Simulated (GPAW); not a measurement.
# Cost against accuracy in the optics of LiBr

How far do the settings move the optical read-outs of LiBr?

Main program and level: GPAW 26.7.0; DFT, PBE, plane-wave PAW (GPAW data sets), scalar-relativistic, RPA, optical limit.

## (1) The starting structure

Symmetry: Fm-3m, No. 225, cubic system. Conventional cell: a = 5.501 Å, b = 5.501 Å, c = 5.501 Å, α = 90.00°, β = 90.00°, γ = 90.00°. Nearest to Br lie 6 Li at 2.75 Å. Nearest to Li lie 6 Br at 2.75 Å. Farther neighbours and most contacts between anions are not listed.

## (2) Ground state

First the ground state: is it a metal or has it a gap?

This step: DFT, PBE, plane-wave PAW (GPAW data sets), scalar-relativistic, ground state (GPAW 26.7.0).

Input file gs.py:

```python
from ase import Atoms
from ase.dft.bandgap import bandgap
from gpaw import GPAW, PW, FermiDirac

atoms = Atoms(['Br', 'Li'],
              cell=[[0.000000000000, 2.750650000000, 2.750650000000],
                    [2.750650000000, 0.000000000000, 2.750650000000],
                    [2.750650000000, 2.750650000000, 0.000000000000]],
              scaled_positions=[[0.500000000000, 0.500000000000, 0.500000000000],
                                [0.000000000000, 0.000000000000, 0.000000000000]],
              pbc=[True, True, True])
atoms.calc = GPAW(mode=PW(500), xc='PBE', kpts={'size': (7, 7, 7), 'gamma': True},
                  occupations=FermiDirac(0.05), maxiter=150, txt='gs.txt')
print('energy (eV)', atoms.get_potential_energy())
print('Fermi level (eV)', atoms.calc.get_fermi_level())
print('valence electrons', atoms.calc.get_number_of_electrons())
print('gap (eV)', bandgap(atoms.calc, output=None)[0])
print('direct gap (eV)', bandgap(atoms.calc, direct=True, output=None)[0])
atoms.calc.write('gs.gpw')
```

Launch:

```console
$ OMP_NUM_THREADS=1 python gs.py
```

Numbers of over 12 decimals in the logs are rounded to 6 here.

Output:

```text
__  _  _
 | _ |_)|_||  |
 |__||  | ||/\| - 26.7.0

Versions:
  Python: 3.12.14
  ASE:    3.29.0
  Numpy:  2.5.5
  Scipy:  1.18.1
  Libxc:  7.0.0

Input parameters:
  mode=PW(ecut=500.0),
  kpts=MonkhorstPack(size=(7, 7, 7), gamma=True),
  maxiter=150,
  occupations=Occupations(name='fermi-dirac', width=0.05, fixmagmom=False),
  xc=XC(name='PBE')

Diagonalizing LCAO Hamiltonian
Converting LCAO to pw mode

[...]
|          1 |         0.844 |     2.000 |
|          2 |         0.844 |     2.000 |
[...]
|          6 |        13.126 |     0.000 |
|          7 |        13.126 |     0.000 |

Gap: 4.936 eV
Transition (v -> c):
  (s=0, k=0, n=3, [0.00, 0.00, 0.00]) -> (s=0, k=0, n=4, [0.00, 0.00, 0.00])
No difference between direct/indirect transitions

--- standard output ---
energy (eV) -6.608562
Fermi level (eV) 3.111678
valence electrons 8.0
gap (eV) 4.936329
direct gap (eV) 4.936329
[key lines of the parts left out:]
Converged in 7 steps
Free energy:      -6.608562
dipole moment: (-3.170406, -3.170406, -3.170406)  # |e|*Ang
```

Elapsed: 4.5 s, on 1 thread of Arm Neoverse V1, shared host; peak memory 0.13 GiB.

Read-outs, printed or worked out from the files:

* energy: -6.609 eV
* Fermi energy: 3.112 eV
* gap on the k-mesh: 4.936 eV
* direct gap on the mesh: 4.936 eV
* electrons: 8

There is a gap, 4.94 eV on this mesh (points off the mesh can give less), so no carriers' term is needed.

## (3) Bands for the response

At the fixed density, many empty bands are solved on the mesh of the response, since the spectrum sums over them.

This step: DFT, PBE, plane-wave PAW (GPAW data sets), scalar-relativistic, bands at fixed density (GPAW 26.7.0).

Input file nscf.py:

```python
from ase.dft.bandgap import bandgap
from gpaw import GPAW, FermiDirac

calc = GPAW('gs.gpw').fixed_density(kpts={'size': (11, 11, 11), 'gamma': True}, nbands=32, convergence={'bands': 26},
                                    occupations=FermiDirac(0.001), txt='nscf.txt')
print('gap (eV)', bandgap(calc, output=None)[0])
print('direct gap (eV)', bandgap(calc, direct=True, output=None)[0])
print('top band over the Fermi level (eV)', min(calc.get_eigenvalues(kpt=k)[25] for k in range(len(calc.get_ibz_k_points()))) - calc.get_fermi_level())
calc.write('full.gpw', mode='all')
```

Launch:

```console
$ OMP_NUM_THREADS=1 python nscf.py
```

Output:

```text
Diagonalizing LCAO Hamiltonian
Converting LCAO to pw mode
convergence criteria:
- Maximum integral of absolute [eigenst]ate change: 4e-08 eV^2 / valence electron
maximum number of iterations: 150

SCF iterations
|iter     |      energy | eigst |  dens |
|iter:   1||             | +3.51 |       |
|iter:   2||             | +1.80 |       |
|iter:   3||             | -0.54 |       |
[...]
|iter:   7||             | -6.14 |       |
|iter:   8||             | -6.98 |       |
|iter:   9||             | -7.64c|       |
SCF steps: 9
  __  _  _
 | _ |_)|_||  |
 |__||  | ||/\| - 26.7.0

Versions:
  Python: 3.12.14
  ASE:    3.29.0
  Numpy:  2.5.5
  Scipy:  1.18.1
  Libxc:  7.0.0

Input parameters:
  mode=PW(ecut=500.0),
  convergence={'bands': 26},
  gpts=array([21, 21, 21]),
  kpts=MonkhorstPack(size=(11, 11, 11), gamma=True),
  maxiter=150,
  nbands=32,
  occupations=Occupations(name='fermi-dirac', width=0.001, fixmagmom=False),
  parallel={},
  xc=XC(name='PBE')

--- standard output ---
gap (eV) 4.930098
direct gap (eV) 4.936329
top band over the Fermi level (eV) 29.609118
```

The job ended after 37 s (1 thread; peak memory 0.17 GiB).

Numbers from this step:

- gap on the k-mesh: 4.930 eV

## (4) Dielectric function, RPA

Transitions between filled and empty bands, summed over the zone, give the optical response, so mesh, band count and broadening shape it.

The induced potential is part of this response.

This step: DFT, PBE, plane-wave PAW (GPAW data sets), scalar-relativistic, RPA, optical limit (GPAW 26.7.0).

Input file df.py:

```python
from gpaw.response.df import DielectricFunction

df = DielectricFunction('full.gpw', frequencies={'type': 'nonlinear', 'domega0': 0.03, 'omega2': 8},
                        ecut=60,
                        eta=0.15,
                        nbands=26,
                        txt='df.txt')
for direction in ['x']:
    df.get_dielectric_function(xc='RPA', direction=direction, filename=f'df_{direction}.csv')
```

Launch:

```console
$ OMP_NUM_THREADS=1 python df.py
```

Output:

```text
Using integrator: PointIntegrator
NonLinearFrequencyDescriptor(from 0.000 to 51.418 eV, 469 points)
Nonperiodic BCs:  [False False False]
Using integrator: PointIntegrator
NonLinearFrequencyDescriptor(from 0.000 to 51.418 eV, 469 points)
Nonperiodic BCs:  [False False False]

Calculating chi0 body with:
    Ground state adapter containing:
    Number of spins: 1
    Number of kpoints: 1331
    Number of irreducible kpoints: 56
    Number of completely occupied states: 4
    Number of partially occupied states: 4

    Linear response parametrization:
    q_c: [0.0, 0.0, 0.0]
[...]
Calculating chi0 optical extensions with:
    Ground state adapter containing:
    Number of spins: 1
    Number of kpoints: 1331
    Number of irreducible kpoints: 56
    Number of completely occupied states: 4
    Number of partially occupied states: 4

    Linear response parametrization:
    Number of frequency points: 469
    Planewave cutoff: 60.0
    Number of bands: 26
    Number of planewaves: 59
    Broadening (eta): 0.15
Integrating chi0 head and wings.

Symmetries of q_c:
    Direct symmetries (Uq -> q): 48
    Indirect symmetries (TUq -> q): 0
In total 48 allowed symmetries.

56 groups of equivalent kpoints. 95.792637% reduction.

Integral kind: spectral function wings
```

Elapsed: 6.2 s, on 1 thread; peak memory 0.24 GiB.

Numbers from this step:

```
electronic dielectric constant ε∞, mean over x, y and z (by symmetry where fewer were run) : 3.119
main peak of Im epsilon, first axis                                                        : 7.810 eV
```

The Im ε, E ∥ x has structure finer than the step of the table below, so its rows give means over 0.5 eV, whole bins alone (the curve runs from 0 to 21.9 eV). Peaks (eV: height): 7.04: 4.56, 7.79: 6.09, 8.89: 4.19.

Values under the direct gap are tails of Lorentzian lines. Im ε, E ∥ x against photon energy; means over each step:

photon energy (eV), Im ε, E ∥ x and a bar:
```
      0.5       0.00 
      1.0       0.01 
      1.5       0.01 
      2.0       0.02 
      2.5       0.03 
      3.0       0.04 
      3.5       0.06 
      4.0       0.08 
      4.5       0.14 #
      5.0       0.37 ##
      5.5       0.92 ######
      6.0       2.26 ##############
      6.5       3.60 #######################
      7.0       3.83 ########################
      7.5       4.70 ##############################
      8.0       4.22 ###########################
      8.5       3.20 ####################
      9.0       3.94 #########################
      9.5       3.53 ######################
     10.0       3.49 ######################
     10.5       3.13 ####################
     11.0       3.29 #####################
     11.5       2.74 #################
     12.0       2.64 #################
     12.5       1.66 ###########
     13.0       1.22 ########
     13.5       0.90 ######
     14.0       0.70 ####
     14.5       0.69 ####
     15.0       0.71 ####
     15.5       0.55 ###
     16.0       0.57 ####
     16.5       0.56 ####
     17.0       0.53 ###
     17.5       0.54 ###
     18.0       0.44 ###
     18.5       0.49 ###
     19.0       0.58 ####
     19.5       0.63 ####
     20.0       0.64 ####
     20.5       0.57 ####
     21.0       0.47 ###
     21.5       0.39 ##
```

## (5) ALDA kernel

The adiabatic LDA kernel adds short-range exchange and correlation to the response; in crystals it binds no excitons.

This step: DFT, PBE, plane-wave PAW (GPAW data sets), scalar-relativistic, linear-response TDDFT with the ALDA kernel, optical limit (GPAW 26.7.0).

Changes to df.py since step 4:

```diff
@@ -8,2 +8,2 @@
 for direction in ['x']:
-    df.get_dielectric_function(xc='RPA', direction=direction, filename=f'df_{direction}.csv')
+    df.get_dielectric_function(xc='ALDA', direction=direction, filename=f'df_{direction}.csv')
```

Launch:

```console
$ OMP_NUM_THREADS=1 python df.py
```

Output:

```text
Using integrator: PointIntegrator
NonLinearFrequencyDescriptor(from 0.000 to 51.418 eV, 469 points)
Nonperiodic BCs:  [False False False]
Using integrator: PointIntegrator
NonLinearFrequencyDescriptor(from 0.000 to 51.418 eV, 469 points)
Nonperiodic BCs:  [False False False]

Calculating chi0 body with:
    Ground state adapter containing:
    Number of spins: 1
    Number of kpoints: 1331
    Number of irreducible kpoints: 56
    Number of completely occupied states: 4
    Number of partially occupied states: 4

    Linear response parametrization:
    q_c: [0.0, 0.0, 0.0]
[...]
Calculating chi0 optical extensions with:
    Ground state adapter containing:
    Number of spins: 1
    Number of kpoints: 1331
    Number of irreducible kpoints: 56
    Number of completely occupied states: 4
    Number of partially occupied states: 4

    Linear response parametrization:
    Number of frequency points: 469
    Planewave cutoff: 60.0
    Number of bands: 26
    Number of planewaves: 59
    Broadening (eta): 0.15
Integrating chi0 head and wings.

Symmetries of q_c:
    Direct symmetries (Uq -> q): 48
    Indirect symmetries (TUq -> q): 0
In total 48 allowed symmetries.

56 groups of equivalent kpoints. 95.792637% reduction.

Integral kind: spectral function wings
```

It took 7 s on 1 thread; peak memory 0.47 GiB.

Read-outs, printed or worked out from the files:

```
electronic dielectric constant ε∞, mean over x, y and z (by symmetry where fewer were run) : 3.356
main peak of Im epsilon, first axis                                                        : 7.631 eV
```

The Im ε has structure finer than the step of the table below, so its rows give means over 1 eV, whole bins alone (the curve runs from 0 to 21.9 eV). Peaks (eV: height): base run 7.0: 4.56, 7.8: 6.09, 8.9: 4.19; ALDA kernel 6.5: 5.05, 7.0: 5.50, 7.6: 6.64, 8.9: 4.48.

The runs together. The Im ε by photon energy; means over each step:

```csv
photon energy (eV),base run,ALDA kernel
1,0.00943,0.0113
2,0.0213,0.0256
3,0.0402,0.0490
4,0.0838,0.105
5,0.415,0.552
6,2.27,3.14
7,3.81,4.81
8,4.20,4.44
9,3.72,4.02
10,3.41,3.72
11,3.13,3.21
12,2.44,2.11
13,1.23,1.08
14,0.757,0.743
15,0.665,0.663
16,0.561,0.576
17,0.547,0.565
18,0.457,0.485
19,0.571,0.618
20,0.633,0.587
21,0.476,0.397
```

ε∞ goes from 3.12 to 3.36 and the main peak goes from 7.81 to 7.63 eV, at about the same cost with the bands' step included (this step alone took 7 s, against 6.2 s).

## (6) Results

| Property | Result |
| --- | --- |
| electronic dielectric constant ε∞, mean over x, y and z (by symmetry where fewer were run) (RPA) | 3.12 |
| main peak of Im epsilon, first axis | 7.81 eV |

In words: ε∞ moves in “ALDA kernel” (+8 %). On the mesh the gap is 4.93 eV and the least direct gap 4.94 eV. In the base spectrum excitons and phonon-assisted transitions are missing; PBE gaps are as a rule too small, which pulls the onset down and ε∞ up. The sum runs over mesh points, so small or evenly spaced maxima can still be ripples of the mesh.

[Machine, clock and banner lines and Python warnings are left out of the logs.]

[Logs are printed without paths, hosts, clocks, repeated set-up lines and the standing remarks that a program may print on its own settings, such as how far it seeks lower states.]

[Hosts, paths, dates, database ids (printed as entryN), source tags and the programs' standing remarks are cut or masked in the printed files.]
